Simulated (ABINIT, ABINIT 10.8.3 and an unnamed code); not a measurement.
# Al2O3 (Corundum): one GW calculation in two programs

Wanted: a cross-check of GW on Al2O3 (Corundum) between programs and kinds of potentials.

Method: PBE and many-body steps on it, plane waves, in ABINIT 10.8.3 and the unnamed code.

### 1. Set-up

It takes space group R-3c (No. 167, trigonal). Conventional cell: a = 4.760 Å, b = 4.760 Å, c = 12.996 Å, α = 90.00°, β = 90.00°, γ = 120.00°. Nearest to Al lie 6 O at 1.85 to 1.97 Å. Nearest to O lie 4 Al at 1.85 to 1.97 Å. Farther neighbours and most contacts between anions are not listed.

Coordinates:

```cif
data_structure
_symmetry_space_group_name_H-M 'P 1'
_symmetry_Int_Tables_number 1
_cell_length_a 5.1302
_cell_length_b 5.1302
_cell_length_c 5.1302
_cell_angle_alpha 55.287
_cell_angle_beta 55.287
_cell_angle_gamma 55.287
_cell_volume 85.02
loop_
_atom_site_label
_atom_site_type_symbol
_atom_site_fract_x
_atom_site_fract_y
_atom_site_fract_z
_atom_site_occupancy
Al1 Al 0.35216 0.35216 0.35216 1
Al2 Al 0.14784 0.14784 0.14784 1
Al3 Al 0.64784 0.64784 0.64784 1
Al4 Al 0.85216 0.85216 0.85216 1
O5 O 0.55668 0.94332 0.25000 1
O6 O 0.25000 0.55668 0.94332 1
O7 O 0.94332 0.25000 0.55668 1
O8 O 0.44332 0.05668 0.75000 1
O9 O 0.75000 0.44332 0.05668 1
O10 O 0.05668 0.75000 0.44332 1
```

The cell and positions come from the Crystallography Open Database and are kept as given unless a step says otherwise.

### 2. Empty states on the mesh, 4×4×4 mesh, 303 bands

This step: ABINIT 10.8.3; DFT, PBE, plane waves, norm-conserving pseudopotentials.

The sums over transitions need many empty states on a uniform mesh; this step solves for them.

run.abi

```
acell 3*1.0 Angstrom
rprim 
  2.380249999995 1.374237978213 4.331866666707
  -2.380249999995 1.374237978213 4.331866666707
  -0.000000000000 -2.748475956495 4.331866666685
ntypat 2
znucl 13 8
natom 10
typat 1 1 1 1 2 2 2 2 2 2
xred 
  0.352160000000 0.352160000000 0.352160000000
  0.147840000000 0.147840000000 0.147840000000
  0.647840000000 0.647840000000 0.647840000000
  0.852160000000 0.852160000000 0.852160000000
  0.556680000000 0.943320000000 0.250000000000
  0.250000000000 0.556680000000 0.943320000000
  0.943320000000 0.250000000000 0.556680000000
  0.443320000000 0.056680000000 0.750000000000
  0.750000000000 0.443320000000 0.056680000000
  0.056680000000 0.750000000000 0.443320000000
pp_dirpath "pseudos"
pseudos "Al.upf, O.upf"
ecut 36
ngkpt 4 4 4
nshiftk 1
shiftk 0 0 0
kptopt 1
chksymbreak 0
iscf -2
irdden 1
istwfk *1
nband 303
nbdbuf 26
tolwfr 1e-09
nstep 60
prtvol 0
indata_prefix "in"
outdata_prefix "out"
tmpdata_prefix "tmp"
```

On the command line:

```bash
$ OMP_NUM_THREADS=1 mpirun -n 4 abinit run.abi > log
```

Numbers of over 12 decimals in the logs are rounded to 6 here.

The program printed:

```text
.Version 10.8.3 of ABINIT. v10.8.2 released Aug 2026.

 Symmetries : space group R-3 c (#167); Bravais hR (rhombohedral)
[... echo of the input left out ...]
== DATASET  1 ==================================================================
-   mpi_nproc: 4, omp_nthreads: 1 (-1 if OMP is not activated)

--- !DatasetInfo
iteration_state: {dtset: 1, }
dimensions: {natom: 10, nkpt: 13, mband: 303, nsppol: 1, nspinor: 1, nspden: 1, mpw: 5940, }
cutoff_energies: {ecut:  36.0, pawecutdg:  -1.0, }
[...]
4.22133    4.23524    4.23524    4.24227    4.24543    4.25156    4.26465    4.26948
   4.31092    4.34629    4.34629    4.35514    4.36432    4.36432    4.39309    4.39310
   4.40114    4.40117    4.43089    4.45066    4.45087    4.47804    4.49964
 prteigrs : prtvol=0 or 1, do not print more k-points.

== END DATASET(S) ==============================================================
================================================================================

 -outvars: echo values of variables after computation  --------
            nband         303
             nkpt          13
          spgroup         167
 [... the other variables as echoed above ...]

 Calculation completed.
```

Elapsed: 7.2 min, on 4 MPI ranks of Arm Neoverse V1, shared host; peak memory 0.75 GiB; 29 min of CPU time.

Numbers from this step:

```
gap                                                           : 6.266 eV
k of the valence top                                          : 0, 0, 0
k of the conduction bottom                                    : 0, 0, 0
least direct gap                                              : 6.266 eV
k points computed                                             : 13
lowest point of the top converged band, above the valence top : 107.8716 eV
```

On this mesh the gap is 6.266 eV.

The density comes from a self-consistent run that is not shown.

### 3. Screening, 4×4×4 mesh, 127 bands, screening to 141.5 eV

The RPA dielectric matrix is built and inverted for each q.

This step: RPA screening on PBE, plane waves, norm-conserving pseudopotentials.

Edit run.abi of step 2 so:

```diff
@@ -28,10 +28,11 @@
 chksymbreak 0
-iscf -2
-irdden 1
 istwfk *1
-nband 303
-nbdbuf 26
-tolwfr 1e-09
-nstep 60
-prtvol 0
+occopt 1
+irdwfk 1
+optdriver 3
+nband 127
+ecuteps 5.2
+inclvkb 2
+awtr 1
+symchi 1
 indata_prefix "in"
```

The program printed:

```text
.Version 10.8.3 of ABINIT. v10.8.2 released Aug 2026.

 Symmetries : space group R-3 c (#167); Bravais hR (rhombohedral)
[... echo of the input left out ...]
== DATASET  1 ==================================================================
-   mpi_nproc: 4, omp_nthreads: 1 (-1 if OMP is not activated)

--- !DatasetInfo
iteration_state: {dtset: 1, }
dimensions: {natom: 10, nkpt: 13, mband: 127, nsppol: 1, nspinor: 1, nspden: 1, mpw: 5940, }
cutoff_energies: {ecut:  36.0, pawecutdg:  -1.0, }
electrons: {nelect:   4.80000000E+01, charge:   0.00000000E+00, occopt:   1.00000000E+00, tsmear:   1.00000000E-02, }

 SCREENING: Calculation of the susceptibility and dielectric matrices

 Based on a program developped by R.W. Godby, V. Olevano, G. Onida, and L. Reining.
 Incorporated in ABINIT by V. Olevano, G.-M. Rignanese, and M. Torrent.
.Using double precision arithmetic ; gwpc =  8

[... cell and pseudopotentials left out ...]
--------------------------------------------------------------------------------

 ==== K-mesh for the wavefunctions ====
 Number of points in the irreducible wedge :    13
[... list of points left out ...]
 Together with 12 symmetry operations and time-reversal symmetry
 yields    64 points in the full Brillouin Zone.

 ==== Q-mesh for the screening function ====
 Number of points in the irreducible wedge :    13
[... list of points left out ...]
 Together with 12 symmetry operations and time-reversal symmetry
 yields    64 points in the full Brillouin Zone.

 setmesh: FFT mesh size selected  =    40x   40x   40
          total number of points  =        64000

 vcoul_init : cutoff-mode = AUXILIARY_FUNCTION
 q-points for optical limit:   1
     1)      0.000010    0.000020    0.000030

- screening: taking advantage of time-reversal symmetry
- Maximum band index for partially occupied states nbvw = 24
- Remaining bands to be divided among processors   nbcw = 103
- Number of bands treated by each node ~25

 Number of electrons calculated from density =   48.0000; Expected =   48.0000
 average of density, n =  0.083663
 r_s =    1.4184
 omega_plasma =   27.9012 [eV]

 calculating chi0 at frequencies [eV] :
  1    0.000000E+00    0.000000E+00
  2    0.000000E+00    2.790117E+01

--------------------------------------------------------------------------------
  q-point number  1        q = ( 0.000000, 0.000000, 0.000000) [r.l.u.]
--------------------------------------------------------------------------------
[... chi0 elements left out ...]
 For q-point:  0.000010 0.000020 0.000030
  dielectric constant =   3.0310
  dielectric constant without local fields =   3.2465

  Average fulfillment of the sum rule on Im[epsilon] for q-point    1 :     56.41  [%]
[... wings left out ...]
  q-point number  2        q = ( 0.250000, 0.000000, 0.000000) [r.l.u.]
--------------------------------------------------------------------------------
[... chi0 elements left out ...]
  Average fulfillment of the sum rule on Im[epsilon] for q-point    2 :     67.51  [%]

 [... 11 further q-points ...]
```

Wall time 6.3 min (4 MPI ranks); peak memory 3.3 GiB; 25 min of CPU time.

Numbers from this step:

- ε∞ with local fields, on this mesh, along the program's q direction: 3.031
- the same without local fields: 3.247
- plasma frequency: 27.90 eV
- plane waves in the screening matrix: 321

Local fields lower ε∞ by 7 %.

### 4. ABINIT, norm-conserving, Godby-Needs plasmon pole

The self-energy is evaluated for the states that the input lists, and the levels follow from it, in one-shot runs by the linearised quasiparticle equation.

This step: G0W0 on PBE, plane waves, norm-conserving pseudopotentials.

Edit run.abi of step 3 so:

```diff
@@ -31,8 +31,15 @@
 irdwfk 1
-optdriver 3
+optdriver 4
 nband 127
+gwcalctyp 0
+ecutsigx 36
+symsigma 1
+nkptgw 1
+kptgw 
+  0.0000000000 0.0000000000 0.0000000000
+bdgw 
+  22 26
 ecuteps 5.2
-inclvkb 2
-awtr 1
-symchi 1
+irdscr 1
+ppmodel 1
 indata_prefix "in"
```

The program printed:

```text
.Version 10.8.3 of ABINIT. v10.8.2 released Aug 2026.

 Symmetries : space group R-3 c (#167); Bravais hR (rhombohedral)
[... echo of the input left out ...]
== DATASET  1 ==================================================================
-   mpi_nproc: 4, omp_nthreads: 1 (-1 if OMP is not activated)

--- !DatasetInfo
iteration_state: {dtset: 1, }
dimensions: {natom: 10, nkpt: 13, mband: 127, nsppol: 1, nspinor: 1, nspden: 1, mpw: 5940, }
cutoff_energies: {ecut:  36.0, pawecutdg:  -1.0, }
electrons: {nelect:   4.80000000E+01, charge:   0.00000000E+00, occopt:   1.00000000E+00, tsmear:   1.00000000E-02, }

 SIGMA: Calculation of the GW corrections

 Based on a program developped by R.W. Godby, V. Olevano, G. Onida, and L. Reining.
 Incorporated in ABINIT by V. Olevano, G.-M. Rignanese, and M. Torrent.
.Using double precision arithmetic ; gwpc =  8

[... cell and pseudopotentials left out ...]
--------------------------------------------------------------------------------

 ==== K-mesh for the wavefunctions ====
 Number of points in the irreducible wedge :    13
[... list of points left out ...]
 Together with 12 symmetry operations and time-reversal symmetry
 yields    64 points in the full Brillouin Zone.

 ==== Q-mesh for screening function ====
 Number of points in the irreducible wedge :    13
[... list of points left out ...]
 Together with 12 symmetry operations and time-reversal symmetry
 yields    64 points in the full Brillouin Zone.

 vcoul_init : cutoff-mode = AUXILIARY_FUNCTION
 q-points for optical limit:   1
     1)      0.000010    0.000020    0.000030
 setmesh: FFT mesh size selected  =    54x   54x   54
          total number of points  =       157464

 Number of electrons calculated from density =   48.0000; Expected =   48.0000
 average of density, n =  0.083663
 r_s =    1.4184
 omega_plasma =   27.9012 [eV]

 === KS Band Gaps ===
  >>>> For spin  1
   Minimum direct gap =   6.2663 [eV], located at k-point      :   0.0000  0.0000  0.0000
   Fundamental gap    =   6.2663 [eV], Top of valence bands at :   0.0000  0.0000  0.0000
                                       Bottom of conduction at :   0.0000  0.0000  0.0000
 SIGMA fundamental parameters:
 PLASMON POLE MODEL  1
 number of plane-waves for SigmaX                 5879
 number of plane-waves for SigmaC and W            321
 number of plane-waves for wavefunctions          5879
 number of bands                                   127
 number of independent spin polarizations            1
 number of spinorial components                      1
 number of k-points in IBZ                          13
 number of q-points in IBZ                          13
 number of symmetry operations                      12
 number of k-points in BZ                           64
 number of q-points in BZ                           64
 number of frequencies for dSigma/dE                 9
 frequency step for dSigma/dE [eV]                0.25
 number of omega for Sigma on real axis              0
 max omega for Sigma on real axis  [eV]           0.00
 zcut for avoiding poles [eV]                     0.10

 EPSILON^-1 parameters (SCR file):
 dimension of the eps^-1 matrix on file            321
 dimension of the eps^-1 matrix used               321
 number of plane-waves for wavefunctions          5879
 number of bands                                   127
 number of q-points in IBZ                          13
 number of frequencies                               2
 number of real frequencies                          1
 number of imag frequencies                          1

 matrix elements of self-energy operator (all in [eV])

 Perturbative Calculation

--- !SelfEnergy_ee
iteration_state: {dtset: 1, }
kpoint     : [   0.000,    0.000,    0.000, ]
spin       : 1
KS_gap     :    6.266
QP_gap     :    8.454
Delta_QP_KS:    2.187
data: !SigmaeeData |
     Band     E0 <VxcDFT>   SigX SigC(E0)      Z dSigC/dE  Sig(E)    E-E0       E
       22   5.137 -20.467 -25.963   4.416   0.818  -0.222 -21.350  -0.883   4.254
       23   5.137 -20.467 -25.963   4.416   0.818  -0.222 -21.350  -0.883   4.254
       24   5.182 -20.398 -25.833   4.364   0.819  -0.222 -21.274  -0.877   4.305
       25  11.448 -13.779  -8.892  -3.352   0.854  -0.170 -12.468   1.311  12.759
       26  14.369 -11.424  -6.101  -3.774   0.862  -0.160 -10.089   1.334  15.704

== END DATASET(S) ==============================================================
================================================================================

 -outvars: echo values of variables after computation  --------
           etotal      0.0000000000E+00
            nband         127
             nkpt          13
          spgroup         167
 [... the other variables as echoed above ...]

 Calculation completed.
```

It took 15 s on 4 MPI ranks; peak memory 2.1 GiB; 60 s of CPU time.

This step gave:

```yaml
g0w0_gap_on_the_points_computed: 8.454 eV
starting_gap_on_the_mesh: 6.266 eV
k_of_the_valence_top: 0, 0, 0
k_of_the_conduction_bottom: 0, 0, 0
z_at_the_valence_top: 0.819
z_at_the_conduction_bottom: 0.854
least_direct_g0w0_gap_on_the_computed_points: 8.454 eV
```

The gap on the mesh goes from 6.27 eV to 8.45 eV, a correction of +2.19 eV.

### 5. Screening, 4×4×4 mesh, 127 bands, screening to 141.5 eV

This step: RPA screening on PBE, plane waves, norm-conserving pseudopotentials.

Edit run.abi of step 4 so:

```diff
@@ -31,15 +31,14 @@
 irdwfk 1
-optdriver 4
+optdriver 3
 nband 127
-gwcalctyp 0
-ecutsigx 36
-symsigma 1
-nkptgw 1
-kptgw 
-  0.0000000000 0.0000000000 0.0000000000
-bdgw 
-  22 26
 ecuteps 5.2
-irdscr 1
-ppmodel 1
+inclvkb 2
+awtr 1
+symchi 1
+gwcalctyp 2
+nfreqre 16
+freqremax 40 eV
+nfreqim 8
+spmeth 1
+nomegasf 120
 indata_prefix "in"
```

The program printed:

```text
.Version 10.8.3 of ABINIT. v10.8.2 released Aug 2026.

 Symmetries : space group R-3 c (#167); Bravais hR (rhombohedral)
[... echo of the input left out ...]
== DATASET  1 ==================================================================
-   mpi_nproc: 4, omp_nthreads: 1 (-1 if OMP is not activated)

--- !DatasetInfo
iteration_state: {dtset: 1, }
dimensions: {natom: 10, nkpt: 13, mband: 127, nsppol: 1, nspinor: 1, nspden: 1, mpw: 5940, }
cutoff_energies: {ecut:  36.0, pawecutdg:  -1.0, }
electrons: {nelect:   4.80000000E+01, charge:   0.00000000E+00, occopt:   1.00000000E+00, tsmear:   1.00000000E-02, }

 SCREENING: Calculation of the susceptibility and dielectric matrices

 Based on a program developped by R.W. Godby, V. Olevano, G. Onida, and L. Reining.
 Incorporated in ABINIT by V. Olevano, G.-M. Rignanese, and M. Torrent.
.Using double precision arithmetic ; gwpc =  8

[... cell and pseudopotentials left out ...]
--------------------------------------------------------------------------------

 ==== K-mesh for the wavefunctions ====
 Number of points in the irreducible wedge :    13
[... list of points left out ...]
 Together with 12 symmetry operations and time-reversal symmetry
 yields    64 points in the full Brillouin Zone.

 ==== Q-mesh for the screening function ====
 Number of points in the irreducible wedge :    13
[... list of points left out ...]
 Together with 12 symmetry operations and time-reversal symmetry
 yields    64 points in the full Brillouin Zone.

 setmesh: FFT mesh size selected  =    40x   40x   40
          total number of points  =        64000

 vcoul_init : cutoff-mode = AUXILIARY_FUNCTION
 q-points for optical limit:   1
     1)      0.000010    0.000020    0.000030

- screening: taking advantage of time-reversal symmetry
- Maximum band index for partially occupied states nbvw = 24
- Remaining bands to be divided among processors   nbcw = 103
- Number of bands treated by each node ~25

 Number of electrons calculated from density =   48.0000; Expected =   48.0000
 average of density, n =  0.083663
 r_s =    1.4184
 omega_plasma =   27.9012 [eV]

 calculating chi0 at frequencies [eV] :
  1    0.000000E+00    0.000000E+00
  2    2.666667E+00    0.000000E+00
  3    5.333333E+00    0.000000E+00
[...]
23    0.000000E+00    7.105944E+01
 24    0.000000E+00    1.000525E+02

--------------------------------------------------------------------------------
  q-point number  1        q = ( 0.000000, 0.000000, 0.000000) [r.l.u.]
--------------------------------------------------------------------------------
[... chi0 elements left out ...]
  [... further frequencies ...]

 No. of calculated frequencies >  15, stop printing
 For q-point:  0.000010 0.000020 0.000030
  dielectric constant =   3.0343
  dielectric constant without local fields =   3.2501

  Average fulfillment of the sum rule on Im[epsilon] for q-point    1 :     56.41  [%]
[... wings left out ...]
  q-point number  2        q = ( 0.250000, 0.000000, 0.000000) [r.l.u.]
--------------------------------------------------------------------------------
[... chi0 elements left out ...]
  [... further frequencies ...]

 No. of calculated frequencies >  15, stop printing
  Average fulfillment of the sum rule on Im[epsilon] for q-point    2 :     67.51  [%]

 [... 11 further q-points ...]
```

Elapsed: 9.2 min, on 4 MPI ranks; peak memory 3.8 GiB.

Numbers from this step:

```yaml
eps_infinity_with_local_fields_on_this_mesh_along_the_program_s_q_direction: 3.034
the_same_without_local_fields: 3.250
plasma_frequency: 27.90 eV
plane_waves_in_the_screening_matrix: 321
```

(Continued in part 2 of 2.)

[Paths, hosts, dates, memory and timing lines, banners, echoed tables and standing remarks are left out of the program output.]

[Logs are printed without paths, hosts, clocks, repeated set-up lines and the standing remarks that a program may print on its own settings, such as how far it seeks lower states.]

[Runs of the session that timed out or met a known fault of the program may be left out.]

[Hosts, paths, dates, database ids (printed as entryN), source tags and the programs' standing remarks are cut or masked in the printed files.]

[G0W0 gaps are taken among the corrected bands and points alone; a level outside them can change the order at an edge.]

[Where the unnamed code stands beside ABINIT at settings called matched, ABINIT's density can come from a denser mesh and the files from another edition; pairs whose starting gaps differed by over 0.03 eV were left out, so agreement reads better than it is.]
